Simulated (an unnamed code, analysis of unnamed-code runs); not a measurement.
## F_Br-Bi_Mg in monolayer MgBr2: energy, spin and levels

We look for the structure, spin, formation energy and gap states of neutral F_Br-Bi_Mg in monolayer MgBr2. Model: a cell of 27 host atoms with 1 Br and 1 Mg taken out and 1 F and 1 Bi put in.

Calculated with the unnamed code; plane-wave PAW DFT, PBE; supercells relaxed in a periodic cell with vacuum, the primitive cell and the final single points with the Coulomb interaction cut along the normal.

The database entry behind the starting cell has ideal inner coordinates that were not refined, so it need not match the best structure at ambient conditions.

### 1. Starting point

The cell holds 27 atoms: 8 Mg, 17 Br, 1 F and 1 Bi. Cell: a = 11.641 Å, b = 11.641 Å, c = 33.000 Å, α = 90.0°, β = 90.0°, γ = 120.0°. It derives from MgBr2 (MgBr2 monolayer (from P-3m1)), repeated 3×3×1. Vacuum lies along c. Nearest the centre at fractional (0.667, 0.500, 0.476): F15 at 1.33 Å, Bi22 at 1.37 Å, Br23 at 3.00 Å, Br26 at 3.00 Å, Br24 at 3.05 Å, Br27 at 3.05 Å, Mg10 at 3.07 Å, Mg13 at 3.07 Å.

As a file:

```xyz
27
Lattice="11.6413 0.0000 0.0000 -5.8206 10.0817 0.0000 0.0000 0.0000 33.0000" Properties=species:S:1:pos:R:3
Mg    0.0000    2.2404   16.5000
Br    0.0000    0.0000   18.0081
Br    1.9402    1.1202   14.9919
Mg   -1.9402    5.6009   16.5000
Br   -1.9402    3.3606   18.0081
Br    0.0000    4.4807   14.9919
Mg   -3.8804    8.9615   16.5000
Br   -3.8804    6.7211   18.0081
Br   -1.9402    7.8413   14.9919
Mg    3.8804    2.2404   16.5000
Br    3.8804    0.0000   18.0081
Br    5.8206    1.1202   14.9919
Mg    1.9402    5.6009   16.5000
Br    1.9402    3.3606   18.0081
F     3.8804    4.4807   14.9919
Mg    0.0000    8.9615   16.5000
Br    0.0000    6.7211   18.0081
Br    1.9402    7.8413   14.9919
Mg    7.7609    2.2404   16.5000
Br    7.7609    0.0000   18.0081
Br    9.7011    1.1202   14.9919
Bi    5.8206    5.6009   16.5000
Br    5.8206    3.3606   18.0081
Br    7.7609    4.4807   14.9919
Mg    3.8804    8.9615   16.5000
Br    3.8804    6.7211   18.0081
Br    5.8206    7.8413   14.9919
```

The cell's shortest repeat is 11.6 Å.

### 2. The perfect sheet

One layer is cut from the bulk crystal and relaxed, atoms and in-plane cell, with the Coulomb interaction cut along the normal so that the layer doesn't feel its images.

Input file cell/input.yaml:

```yaml
crystal:
  lattice:
    - [3.81, 0.0, 0.0]
    - [-1.905, 3.299557, 0.0]
    - [0.0, 0.0, 27.13]
  atoms:
    - { symbol: Mg, position: [0.3333333, 0.6666667, 0.5] }
    - { symbol: Br, position: [0.0, 0.0, 0.5576852] }
    - { symbol: Br, position: [0.6666667, 0.3333333, 0.4423148] }
  periodic: [true, true, false]
basis:
  ecutwfc: 420
  xc_grid: 2
hamiltonian:
  xc: pbe
kpoints:
  mp_grid: { grid: [10, 10, 1] }
scf:
  occupations: { method: fermi_dirac, width: 0.02 }
  max_iter: 80
relax:
  f_tol: 0.005
  max_steps: 60
  cell: {}
output:
  forces: true
checkpoint:
  write: "../cell.run"
  compress: false
  write_wavefunctions: false
  write_every: 100000
```

Run with:

```bash
> dft run input.yaml --threads 4 --pin off --max-ram 9420MiB --backend cpu --events-out ev --progress --plain --runs-dir out
```

Numbers of over 12 decimals in the logs are rounded to 6 here.

The program printed:

```text
[... repeated set-up lines and file paths are left out, and long positions are rounded to six places ...]
Warning: crystal.periodic: the lattice vector that does not repeat stood 0.000° off the slab's normal, 27.130 Å along it as the deck builds it. [...]
crystal.periodic: the lattice vector that does not repeat stood 0.000° off the slab's normal, 27.130 Å along it as the deck builds it. [...]
Engine: dft, aarch64-unknown-linux-gnu
Pseudopotentials: kind: paw
Pseudopotential: Mg, paw, valence charge 10, recommended cutoff 420 eV (normal), Mg.paw
Pseudopotential: Br, paw, valence charge 7, recommended cutoff 420 eV (normal), Br.paw
Functional definition: PBE
  parameter kappa = 0.804
  parameter beta = 0.066725
  exchange = pbe_x(kappa = kappa, mu = beta*pi^2/3)
  correlation = pbe_c(beta = beta)
Crystal: 3 atoms, lattice volume = 377.894 Å³
Basis set: ecut = 420 eV, 7409 PW (Γ), exchange–correlation on 54×54×432 points (8 copies of the dense FFT grid, shifted against one another)
Bands: 16, of which v1, the nominal top of the filled ones, is band 12 counted from 1 (11 counted from 0)
Symmetry: 12 space group operations
Space group: P-3m1 (ITA 164), of the structure as read, at distance tolerance 7.2e-5 Å
k-points: 14 of 100
Non-local potential: Mg, projectors of the file, l = 0: 3, l = 1: 2, l = 2: 1
Non-local potential: Br, projectors of the file, l = 0: 2, l = 1: 2, l = 2: 2
PAW form: soft (Blöchl's): semilocal exchange-correlation on the pseudo side does not see the compensation charge
PAW one-centre angular grid: Mg, 110 points (default); XC on 64 Gauss nodes
PAW one-centre angular grid: Br, 110 points (default); XC on 64 Gauss nodes
Initial density: superposition of atomic densities (neutral atoms: chi_scale 0, normalization atom), corrected by the library's trained network
Initial wavefunctions: pseudopotential atomic-orbital guess
Functional: x = pbe(κ = 0.804, μ = 0.219515), c = pbe(β = 0.066725)
SCF iter   1: F=—  HF=-7494.665970 eV  |F-HF|=—  |Δ(HF+E_count)|=         —  Δρ=3.38e-4  dr2=1.14e-3  ethr=1.77e-3  ⟨swp⟩=16.9  Hψ=2343  notcnv=0
preconditioner: auto → none  [insulator: Δε(μ)=4.709 eV  Ē_g=11.515 eV  σ=0.020 eV  W_gap=1.00  n_scr=16 (ndim 8)  ℏωp=7.6 eV  f_vac=0.764  D(μ)=0.00/eV (n_scr^D=0)  ε∞_Penn≈1.4]
SCF iter   2: F=—  HF=-7494.668142 eV  |F-HF|=—  |Δ(HF+E_count)|=   2.17e-3  Δρ=3.19e-4  dr2=1.57e-3  ethr=4.74e-6  ⟨swp⟩=3.9  Hψ=757  notcnv=0
SCF iter   3: F=—  HF=-7494.667812 eV  |F-HF|=—  |Δ(HF+E_count)|=   3.30e-4  Δρ=1.25e-4  dr2=8.13e-5  ethr=4.74e-6  ⟨swp⟩=2.0  Hψ=352  notcnv=0
SCF iter   4: F=—  HF=-7494.668004 eV  |F-HF|=—  |Δ(HF+E_count)|=   1.92e-4  Δρ=3.51e-5  dr2=1.01e-5  ethr=3.39e-7  ⟨swp⟩=3.4  Hψ=498  notcnv=0
[...]
relax step   2: F+E_penalty+E_count = -7494.67514759 eV  Δ(F+E_penalty+E_count) = -7.138e-3 eV  max|allowed force component| = 2.498e-1 eV/Å  Δτ_max = 0.0929 Å  P = +0.660 N/m  Ω = 388.485 Å³  energy of the carried Pulay correction = -1.354e-4 eV  fix = [c, alpha, beta]  reactions: c +0.000 N/m  (6 SCF iters, dr2 threshold 3.00e-7 eV, accepted)
[...]
relax step   5: F+E_penalty+E_count = -7494.68636240 eV  Δ(F+E_penalty+E_count) = -4.874e-4 eV  max|allowed force component| = 1.056e-3 eV/Å  Δτ_max = 0.0030 Å  P = +0.018 N/m  Ω = 391.994 Å³  energy of the carried Pulay correction = -1.794e-4 eV  fix = [c, alpha, beta]  reactions: c +0.000 N/m  (5 SCF iters, dr2 threshold 4.73e-8 eV, accepted)
[...]
relax step   6: F+E_penalty+E_count = -7494.68652182 eV  Δ(F+E_penalty+E_count) = -1.594e-4 eV  max|allowed force component| = 1.111e-3 eV/Å  Δτ_max = 0.0000 Å  P = +0.016 N/m  Ω = 391.994 Å³  fix = [c, alpha, beta]  reactions: c +0.000 N/m  stress off target by 1.64e-2 N/m on what of the cell is left free  SCF on the basis re-selected at this cell (its energy is not comparable with the rows above)  (6 SCF iters)
basis re-selected at this cell: Δ(F+E_penalty+E_count) = -1.594e-4 eV, ΔP = -0.002 N/m vs the last step (what re-selecting the basis moved, of the pressure what is left beyond the Pulay correction that the steps carried, after the strain that the cell walked [...]
SCF converged after 6 iterations
Free energy (F): -7494.686522 eV
Harris-Foulkes:  -7494.686522 eV  (|F-HF|=4.56e-9)
Internal energy: -7494.686522 eV  (E = F + TS)
E sigma→0 (E₀):  -7494.686522 eV
Fermi energy:    -5.018149 eV
--- Per-component energies (eV) ---
  E_band       = -639.875199
  E_kinetic    = 343.265792
  E_local      = -26324.081753  (includes V_loc(G=0)·N_el)
  E_nonlocal   = 235.972133
  E_hartree    = 12701.255157
  E_xc         = -558.434280
  E_vxc        = -245.096966  (∫ρ·V_xc dr)
  E_paw        = -4786.289822  (= ΣΔE_a)
  E_vpaw       = -52.444715  (= ΣTr[D̂ρ^β])
  E_aug_tail   = -0.000007  (compensation charges beyond the density's cutoff)
  E_ewald      = 10893.626258
  E_smearing   = -0.000000  (= −TS)
  E_closure    = -0.000000  (closes the sum)
  Σ components = -7494.686522   (vs F -7494.686522, Δ=0.00e0)
--- Forces (eV/Å), atoms counted from 1 ---
  atom   1  Mg     0.00000000     0.00000000     0.00000000
  atom   2  Br     0.00000000    -0.00000000    -0.00111107
  atom   3  Br     0.00000000     0.00000000     0.00111107
  max |Σ_I F_I| component: 0.00e0 eV/Å
--- 2D stress c σ (N/m, compression-positive) ---
        0.016415       0.000000      -0.000000
       -0.000000       0.016415      -0.000000
       -0.000000      -0.000000       0.000000
  P = ½ c Tr σ = 0.0164 N/m
--- Relaxed structure (5 steps of the walk, 5 accepted, 1 SCFs on fresh bases) ---
  F+E_penalty+E_count = -7494.68652182 eV   max|allowed force component| = 1.111e-3 eV/Å   (the final SCF, on the basis selected at the relaxed cell)
  cell:  # Å, volume = 391.9941 Å³
    - [3.880431, 0.0, 0]
    - [-1.940216, 3.360552, 0]
    - [0, 0, 30.059997904]
  atoms:
    - { symbol: Mg, position: [0.333333, 0.666667, 0.451264] }
    - { symbol: Br, position: [-1.1046907187766555e-18, 0, 0.501435] }
    - { symbol: Br, position: [0.666667, 0.333333, 0.401093] }
```

The job ended after 9.8 s (4 threads of Arm Neoverse V1, shared host; peak memory 0.61 GiB).

The in-plane vectors went from 3.810 and 3.810 Å, as in the bulk, to 3.880 and 3.880 Å; the layer is 3.02 Å thick between its outer atoms.

### 3. Does the sheet stay flat and symmetric?

The defect-free supercell is relaxed from atoms displaced by 0.08 Å at random. A buckling or a charge-density wave of the sheet itself would otherwise be counted to the defect.

Input file pristine.relax/input.yaml:

```yaml
crystal:
  lattice:
    - [11.6412933903, 0.0, 0.0]
    - [-5.8206466952, 10.0816558089, 0.0]
    - [0.0, 0.0, 15.0]
  atoms:
    - { symbol: Mg, position: [0.1111111111, 0.2222222222, 0.5] }
    - { symbol: Br, position: [0.0, 0.0, 0.6005422837] }
    - { symbol: Br, position: [0.2222222222, 0.1111111111, 0.3994577163] }
    - { symbol: Mg, position: [0.1111111111, 0.5555555556, 0.5] }
[... 17 atom lines left out ...]
    - { symbol: Mg, position: [0.7777777778, 0.5555555556, 0.5] }
    - { symbol: Br, position: [0.6666666667, 0.3333333333, 0.6005422837] }
    - { symbol: Br, position: [0.8888888889, 0.4444444444, 0.3994577163] }
    - { symbol: Mg, position: [0.7777777778, 0.8888888889, 0.5] }
    - { symbol: Br, position: [0.6666666667, 0.6666666667, 0.6005422837] }
    - { symbol: Br, position: [0.8888888889, 0.7777777778, 0.3994577163] }
basis:
  ecutwfc: 420
  xc_grid: 2
hamiltonian:
  xc: pbe
kpoints:
  mp_grid: { grid: [2, 2, 1] }
scf:
  occupations: { method: fermi_dirac, width: 0.01 }
  max_iter: 80
output:
  forces: true
relax:
  f_tol: 0.015
  max_steps: 100
  random_displacement: { amplitude: 0.08, seed: 10008 }
```

The program printed:

```text
[...]
Crystal: 27 atoms, lattice volume = 1760.453 Å³
Basis set: ecut = 420 eV, 34449 PW (Γ), exchange–correlation on 160×160×216 points (8 copies of the dense FFT grid, shifted against one another)
Bands: 135, of which v1, the nominal top of the filled ones, is band 108 counted from 1 (107 counted from 0)
Symmetry: 1 space group operations
k-points: 4
[...]
SCF iter   1: F=—  HF=-67451.872380 eV  |F-HF|=—  |Δ(HF+E_count)|=         —  Δρ=4.79e-4  dr2=4.86e-3  ethr=1.77e-3  ⟨swp⟩=9.5  Hψ=2757  notcnv=0  defer=48
[...]
SCF iter   6: F=-67451.882309 eV  HF=-67451.882309 eV  |F-HF|=2.76e-8  |Δ(HF+E_count)|=   5.51e-8  Δρ=1.69e-6  dr2=6.72e-8  ethr=5.58e-10  ⟨swp⟩=2.0  Hψ=1710  notcnv=0
SCF 1 converged in 6 iterations: F = -67451.882309 eV  dr2 = 6.72e-8
[...]
- { symbol: Mg, position: [0.108936, 0.555109, 0.500377] }
    - { symbol: Br, position: [-0.002194, 0.332870, 0.600848] }
    - { symbol: Br, position: [0.220077, 0.444048, 0.399828] }
    - { symbol: Mg, position: [0.109000, 0.888434, 0.500266] }
    - { symbol: Br, position: [-0.002215, 0.666210, 0.600810] }
    - { symbol: Br, position: [0.220088, 0.777276, 0.399791] }
    - { symbol: Mg, position: [0.442277, 0.221745, 0.500165] }
    - { symbol: Br, position: [0.331222, -0.000433, 0.600768] }
    - { symbol: Br, position: [0.553404, 0.110601, 0.399699] }
    - { symbol: Mg, position: [0.442310, 0.555122, 0.500328] }
[...]
- { symbol: Mg, position: [0.442330, 0.888413, 0.500299] }
[...]
- { symbol: Mg, position: [0.775633, 0.221784, 0.500227] }
[...]
- { symbol: Mg, position: [0.775594, 0.555087, 0.500209] }
    - { symbol: Br, position: [0.664465, 0.332857, 0.600717] }
    - { symbol: Br, position: [0.886775, 0.444017, 0.399737] }
    - { symbol: Mg, position: [0.775712, 0.888467, 0.500241] }
    - { symbol: Br, position: [0.664574, 0.666236, 0.600780] }
    - { symbol: Br, position: [0.886793, 0.777340, 0.399712] }
[key lines of the parts left out:]
SCF converged after 5 iterations
Free energy (F): -67452.175421 eV
Fermi energy:    -0.977989 eV
```

Run time: 59 s. Hardware: 4 threads; peak memory 4.1 GiB; 3.7 min of CPU time.

A first try of the k-points missed the dense mesh's energy by 27 meV an atom, so the mesh was refined. At a 2×2×1 Γ-centred mesh the symmetric supercell lies within 1 meV an atom of the primitive cell's dense mesh.

It returns to the energy of the symmetric cell, so the symmetric sheet is kept as the host.

### 4. Band edges against the vacuum level

With the interaction cut along the normal, the potential far from the sheet is the zero of energy, so band edges and defect states of different cells share one scale, as long as a cell has no dipole along the normal.

Input file host/input.yaml:

```yaml
crystal:
  lattice:
    - [3.8804311301, 0.0, 0.0]
    - [-1.9402155651, 3.3605519363, 0.0]
    - [0.0, 0.0, 33.0]
  atoms:
    - { symbol: Mg, position: [0.3333333333, 0.6666666667, 0.5] }
    - { symbol: Br, position: [0.0, 0.0, 0.5457010381] }
    - { symbol: Br, position: [0.6666666667, 0.3333333333, 0.4542989619] }
  periodic: [true, true, false]
basis:
  ecutwfc: 420
  xc_grid: 2
hamiltonian:
  xc: pbe
kpoints:
  mp_grid: { grid: [6, 6, 1] }
  band_path: { path: [VBM, CBM], npoints: 1 }
scf:
  occupations: { method: fixed }
  max_iter: 80
output:
  forces: true
  eigenvalues: true
  write_potential: true
  volumetric_format: npy
```

The program printed:

```text
[...]
Crystal: 3 atoms, lattice volume = 430.333 Å³
Basis set: ecut = 420 eV, 8499 PW (Γ), exchange–correlation on 54×54×450 points (8 copies of the dense FFT grid, shifted against one another)
Bands: 16, of which v1, the nominal top of the filled ones, is band 12 counted from 1 (11 counted from 0)
Symmetry: 12 space group operations
[...]
k-points: 7 of 36
[...]
SCF iter   1: F=—  HF=-7494.684855 eV  |F-HF|=—  |Δ(HF+E_count)|=         —  Δρ=2.90e-4  dr2=4.79e-4  ethr=1.77e-3  ⟨swp⟩=8.1  Hψ=776  notcnv=0  defer=14
[...]
SCF iter   7: F=-7494.686160 eV  HF=-7494.686160 eV  |F-HF|=3.46e-9  |Δ(HF+E_count)|=   1.73e-8  Δρ=8.08e-7  dr2=5.57e-9  ethr=4.17e-10  ⟨swp⟩=27.4  Hψ=1496  notcnv=0
SCF 1 converged in 7 iterations: F = -7494.686160 eV  dr2 = 5.57e-9
[...]
NSCF: frozen V_eff on 7 k-points
[...]
SCF converged after 7 iterations
Free energy (F): -7494.686160 eV
[...]
Internal energy: -7494.686160 eV  (E = F + TS)
E sigma→0 (E₀):  -7494.686160 eV
Fermi energy:    -7.415013 eV
[...]
--- Forces (eV/Å), atoms counted from 1 ---
  atom   1  Mg     0.00000000     0.00000000     0.00000000
  atom   2  Br     0.00000000     0.00000000    -0.00133494
  atom   3  Br    -0.00000000    -0.00000000     0.00133494
  max |Σ_I F_I| component: 9.25e-18 eV/Å
--- Band table (eV; the first three rows and the last of 7) ---
[...]
[... further k-points left out ...]
  ° read free of the cell's end (the report's vacuum.weakly_bound_levels)
```

Elapsed: 2.6 s, on 4 threads; peak memory 0.57 GiB.

The band edges were searched for over the zone, on the density of this mesh. The valence top lies 7.42 eV and the conduction bottom 2.65 eV below the vacuum level: a gap of 4.77 eV.

[end of part 1 of 3]

[Logs are printed without paths, hosts, clocks, repeated set-up lines and the standing remarks that a program may print on its own settings, such as how far it seeks lower states.]

[Hosts, paths, dates, database ids (printed as entryN), source tags and the programs' standing remarks are cut or masked in the printed files.]

[Maps of the electrostatic potential energy from the unnamed code leave out the sawtooth potential of an applied field or a dipole correction, so their vacuum need not be flat.]
